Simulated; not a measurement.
# Mg_i (void) (+1) in a 54-atom cell of ZnS (F-43m), part 2 of 2

Wanted: the geometry of Mg_i (void) at charge +1 in ZnS (F-43m), and the states that it brings. We take a cell of 54 host atoms with 1 Mg put in.

Plane-wave PAW DFT, r2SCAN; relaxation and single points of a defect supercell at fixed charge in a uniform background.

So far: The structure; Relaxation, r2SCAN.

### Step 3. Levels and charges at this geometry

Level of this step: plane-wave PAW DFT, r2SCAN; single point of a charged defect supercell on the structure relaxed with r2SCAN; PAW set soft_1.

The relaxed structure is kept and the sampling changed to a 2×2×2 shifted mesh. This run also reports how far each state near the gap is spread, and the spin density at the nuclei.

The sampling is now a 2×2×2 shifted mesh.

Input file qp1_M1.point/input.yaml:

```yaml
crystal:
  checkpoint: "../qp1_M1.relax.run"
  host: checkpoint
total_charge: 1
basis:
  ecutwfc: 500
  xc_grid: 2
hamiltonian:
  xc: r2scan
  pseudopotentials: { kind: paw, paw: { folder: soft_1 } }
kpoints:
  mp_grid: { grid: [2, 2, 2], shift: [0.5, 0.5, 0.5] }
magnetization:
  spin_polarized: true
  initial_magnetization: 1
  spin_locking: { lock_magnetization: hard }
scf:
  occupations: { method: fermi_dirac, width: 0.01 }
  max_iter: 60
output:
  forces: true
  eigenvalues: true
  charged_corrections:
    epsilon: 6.09
    static_epsilon: 9.21
    defect_position: [0.083333, 0.75, 0.75]
  eigenstates: { localisation: true }
  populations: true
  efg: {}
checkpoint:
  read: "../qp1_M1.relax.run"
  write: "../qp1_M1.point.run"
  compress: false
  write_wavefunctions: false
  write_every: 100000
```

Started as:

```
$ dft run input.yaml --threads 4 --pin off --max-ram 15073MiB --backend cpu --events-out ev --progress --plain --runs-dir out
```

Numbers of over 12 decimals in the logs are rounded to 6 here.

Log:

```text
[...]
crystal.checkpoint: the structure is that of <dir>, a `relax` run, at its step 6: its result, under r2scan at a charge of 1 e; 55 atoms read, 0 with a starting moment; crystal.structure_sha256 for this input is
[...]
Crystal: 55 atoms, lattice volume = 1057.178 Å³
Basis set: ecut = 500 eV, 26813 PW (Γ), exchange–correlation on 180×180×180 points (8 copies of the dense FFT grid, shifted against one another)
Bands: 303, of which v1, the nominal top of the filled ones, is band 248 counted from 1 (247 counted from 0)
Symmetry: 1 space group operations
[...]
k-points: 4 of 8 (time reversal used)
[...]
Stability of the state it starts from, as read at its close in the collinear treatment: not read, because the mixer in use, unlike msr1, does not test its closes by its own steps (another_mixer); its run was given moments
Starting moments: Σ|m| = 1 μB on 55 of 55 sites; this step starts from the density that it was given
[...]
SCF iter  12: F=-116234.172359 eV  HF=-116234.172359 eV  |F-HF|=5.53e-9  |Δ(HF+E_count)|=   7.26e-9  Δρ=8.76e-7 (↑8.45e-7 ↓8.76e-7)  dr2=2.29e-8  dr2_τ=8.14e-11  dr2_m=9.95e-11  M=1.000 μB ∫|m|=1.028 μB  ethr=9.07e-12  ⟨swp⟩=3.0  Hψ=6374  notcnv=0
SCF 1 converged in 12 iterations: F = -116234.172359 eV  dr2 = 2.29e-8
[...]
this state was not tested for a lower state beside it, because the mixer in use, unlike msr1, does not test its closes by its own steps (another_mixer; see scf.mixing.algorithm and scf.lower_state_search)
SCF converged after 12 iterations
Magnetization: 1.0000 μB (248.0000 up, 247.0000 down)
Absolute magnetization: 1.0406 μB (∫|ρ↑−ρ↓|, with the PAW one-centre terms)
[...]
Per-site moments (μB) at R_I (Å): [(0.0053291, 0.957653), (0.00645111, 0.953722), (0.00723858, 0.957291), [... 52 left out ...]
Free energy (F): -116234.172359 eV
[...]
Internal energy: -116234.167401 eV  (E = F + TS)
E sigma→0 (E₀):  -116234.169880 eV
Entropy (-TS):   -0.004958 eV (-0.090 meV/atom)
Fermi energy:    9.112601 (↑ 9.423014, ↓ 7.254588) eV
[...]
--- Forces (eV/Å), atoms counted from 1 ---
  atom   1  Zn     0.01810275     0.00225242     0.00217198
  atom   2  S     -0.02834686    -0.04156597    -0.04125885
  [... 2 atoms left out ...]
  atom   5  Zn     0.02932334     0.05190908     0.02544634
  [... 4 atoms left out ...]
  atom  10  S     -0.16685407    -0.05157756    -0.04854813
  [... 1 atom left out ...]
  atom  12  S     -0.03723831     0.06270831    -0.03472824
  atom  13  Zn     0.03151205     0.02401132     0.05136203
  [... 2 atoms left out ...]
  atom  16  S     -0.03954184    -0.03472655     0.06409890
  atom  17  Zn     0.09127686     0.09121367     0.09110347
  [... 17 atoms left out ...]
  atom  35  Zn     0.05105949     0.02716776     0.02654218
  [... 16 atoms left out ...]
  atom  52  S     -0.05115989    -0.16850418    -0.05285229
  [... 1 atom left out ...]
  atom  54  S      0.06399927    -0.03686010    -0.03946416
  atom  55  Mg    -0.00219640     0.00666617     0.00442673
  max |Σ_I F_I| component: 9.76e-4 eV/Å
--- PAW observables at the nuclei: V_zz in 10²¹ V/m², potentials from the cell's mean, atoms counted from 1 ---
  [... 8 lines on atoms farther from the defect left out ...]
  atom   5  Zn V_zz =    -6.368653   η = 0.0814   by run symmetry: allowed
            electrostatic potential = -3942.160231 V   contact ρ = 169883.623614 e/Å³   contact ρ_s (e/Å³): all electrons +2.425212, valence +2.449757
  [... 8 lines on atoms farther from the defect left out ...]
  atom  10  S  V_zz =    -2.707136   η = 0.1788   by run symmetry: allowed
[...]
atom  12  S  V_zz =    -2.531205   η = 0.1098   by run symmetry: allowed
[...]
atom  13  Zn V_zz =    -6.364362   η = 0.0827   by run symmetry: allowed
[...]
atom  16  S  V_zz =    -2.526981   η = 0.1137   by run symmetry: allowed
[...]
atom  17  Zn V_zz =    -6.821399   η = 0.0018   by run symmetry: allowed
[...]
atom  35  Zn V_zz =    -6.353976   η = 0.0796   by run symmetry: allowed
[...]
atom  52  S  V_zz =    -2.715146   η = 0.1837   by run symmetry: allowed
[...]
atom  54  S  V_zz =    -2.509022   η = 0.1136   by run symmetry: allowed
[...]
atom  55  Mg V_zz =    -0.130483   η = 0.0384   by run symmetry: allowed
[...]
--- Charged-cell corrections in eV (Makov–Payne, q = +1.000 e, ε = 6.090 of the electrons, 9.210 with the ions) ---
[...]
E_corr1          = +0.335193  (monopole, q²α_M/2εL)
  F Makov-Payne    = n/a  (the rows are of the electrons' constant alone; dft place-levels tells what screens the charge)
[...]
--- Band table (eV; the first three rows and the last of 8) ---
[...]
[... further k-points left out ...]
--- Löwdin populations: 55 sites ---
  site symbol       q [e]    m [muB]
     0     Zn     10.6825     0.0121
     1      S      7.1206     0.0067
  [... 2 atoms left out ...]
     4     Zn     10.7278     0.0360
  [... 4 atoms left out ...]
     9      S      7.1432     0.0202
  [... 1 atom left out ...]
    11      S      7.1415     0.0167
    12     Zn     10.7279     0.0361
  [... 2 atoms left out ...]
    15      S      7.1417     0.0167
    16     Zn     10.7141     0.0194
  [... 17 atoms left out ...]
    34     Zn     10.7279     0.0361
  [... 16 atoms left out ...]
    51      S      7.1434     0.0202
  [... 1 atom left out ...]
    53      S      7.1421     0.0166
    54     Mg      8.6488     0.0970
  spilling = 0.011003 (of n_electrons = 495.000000)
```

Wall time 7.7 min (4 threads of Arm Neoverse V1, shared host); peak memory 8.1 GiB.

In the SCF lines HF is the Harris–Foulkes energy and dr2 the Hartree energy of the density residual, in eV; the loop may stop once dr2 is under the threshold and the program's other checks hold. Hψ counts applications of the Hamiltonian.

Under r2SCAN at a 2×2×2 shifted mesh the largest force component on this structure is 0.17 eV/Å, so it isn't at rest in these settings.

From eigenstates.tsv, first k-point; energies on the run's zero. The participation number counts the atoms that a state is spread over, of 55; bands count from 0.

```csv
spin,band,energy (eV),occupation,participation,largest share on,share
down,241,5.109,1.00,35.2,S4,0.04
down,242,5.205,1.00,36.8,S20,0.06
down,243,5.270,1.00,41.1,S38,0.04
down,244,5.270,1.00,41.1,S22,0.04
down,245,5.693,1.00,38.4,S20,0.05
down,246,5.693,1.00,38.4,S20,0.05
down,247,8.809,0.00,50.8,Zn17,0.03
down,248,9.477,0.00,34.9,Zn5,0.06
down,249,9.649,0.00,26.1,Zn17,0.10
down,250,9.703,0.00,39.1,Mg55,0.06
down,251,9.851,0.00,28.8,Zn35,0.09
up,243,5.260,1.00,41.0,S38,0.04
up,244,5.260,1.00,41.0,S26,0.04
up,245,5.684,1.00,38.3,S20,0.05
up,246,5.684,1.00,38.3,S20,0.05
up,247,8.735,1.00,49.0,Mg55,0.04
up,248,9.382,0.98,32.4,Zn5,0.06
up,249,9.582,0.00,24.6,Mg55,0.10
up,250,9.640,0.00,38.7,Zn39,0.04
up,251,9.786,0.00,27.4,Zn35,0.09
up,252,9.787,0.00,27.6,Zn5,0.09
up,253,9.854,0.00,45.9,Zn17,0.04
```

Valence electrons by atom (Löwdin), nearest atoms first, with the excess over far atoms of the same element, which can also hold differences between inequivalent host sites (the log counts sites from 0):

```csv
atom,distance from the centre (Å),electrons,excess
Mg55,0.01,8.649,-
Zn35,2.60,10.728,0.054
Zn5,2.61,10.728,0.054
Zn17,2.61,10.714,0.040
Zn13,2.61,10.728,0.054
S10,2.64,7.143,0.025
S16,2.64,7.142,0.023
S12,2.65,7.142,0.023
```

The largest moments in the atoms' spheres: Mg55 0.04, S10 0.02, S48 0.02, S52 0.02, S12 0.02, S16 0.02 μB.

Contact couplings A = (2/3) μ0 ge μB gN μN ρs / (2S h), for each element's most abundant magnetic isotope:

```
atom  isotope  distance from the centre (Å)  contact spin density (e/Å³)  A (MHz)
Zn35     67Zn                          2.60                         2.44    101.4
Zn13     67Zn                          2.61                         2.43    101.1
 Zn5     67Zn                          2.61                         2.43    100.7
 S12      33S                          2.65                         1.61     82.2
 S16      33S                          2.64                         1.61     81.9
 S54      33S                          2.65                         1.60     81.4
 S10      33S                          2.64                         1.59     81.1
 S52      33S                          2.65                         1.59     81.1
 S48      33S                          2.65                         1.59     81.0
Mg55     25Mg                          0.01                         1.72    -69.9
```

From the caveats of place-levels on the r2SCAN run of this state at a 2×2×2 shifted mesh, each cut to its opening words:

- charge +1 (1 μB): it parts from the run at its places by a charge that spreads by about 2.9 Å along one vector (1.6 Å or more is wide), by its potential at epsilon 6.09, taken [...]
- charge +1 (1 μB): a band-filling correction moves a carrier to the host's band edge, which changes its energy by -0.208 eV
- charge +1 (1 μB): its alignment with the host at atomic sites is doubtful: the mean over the far sites moves by -0.0812 eV from their farther parts to their nearer, more than [...]
- charge +1 (1 μB): its moments are held at its close (magnetization.spin_locking), by a field of 0.307 eV a Bohr magneton, and its energy and levels are of the state that this [...]
- charge +1 (1 μB): flagged: stability check not made

### Step 4. What came out

```yaml
charge: +1
total_moment: 1.00 μB, locked in the input
energy_gained_in_the_first_finished_relaxation_of_this_state_as_set_up: 1.98 eV, from the start as set up
largest_displacement_from_the_places_given_at_the_start: 0.27 Å
neighbours_of_mg55: Zn 2.61, Zn 2.61, Zn 2.61, Zn 2.61, S 2.64, S 2.65, S 2.65, S 2.65, S 2.65, S 2.65 Å
states_at_the_filling_edge: filled in part
```

In words: At charge +1 the cell relaxes by 1.98 eV from its start (a figure that depends in part on that start) in its first finished relaxation; after the last one (r2SCAN) atoms stand up to 0.27 Å from the places given at the start. place-levels (r2SCAN) holds charge +1 at 1 μB, and puts (+2/+1) at 2.70 eV (with band filling) and (+1/0) at 2.70 eV (with band filling) above the valence top, with a gap of 2.70 eV. The energy fell by 1.981 eV from the randomly displaced start; against the sites as typed, Zn5 ends farthest off, by 0.27 Å, once the mean shift is taken out. Against a neutral run at the same places, place-levels reads the difference in charge as wide (2.90 Å where it is widest against the cell, wide from 1.62 Å); the carrier so read can be that of either run. Under r2SCAN at a 2×2×2 shifted mesh, some levels at the filling edge are filled in part, under a smearing of 0.01 eV. Under r2SCAN at a 2×2×2 shifted mesh, the place-levels run that reads this state adds a band-filling term of -0.21 eV, which it does where it finds carriers beyond a band edge of the host. Under r2SCAN the spin or a carrier reads as spread out; as far as it is, those hyperfine couplings shrink as the cell grows and aren't those of a centre alone. Limits: r2SCAN makes the gap too small and tends to spread out bound carriers; force components of up to 0.17 eV/Å remain in a run at the final settings.

[Logs are printed without paths, hosts, clocks, repeated set-up lines and the standing remarks that a program may print on its own settings, such as how far it seeks lower states.]

[Hosts, paths, dates, database ids (printed as entryN), source tags and the programs' standing remarks are cut or masked in the printed files.]

[A defect's name tells the site on which it was built; relaxed atoms can leave that site.]

[For some hosts the program warned that the k-mesh of the response run may be too coarse for force constants and the static dielectric constant; such warnings are not shown here.]
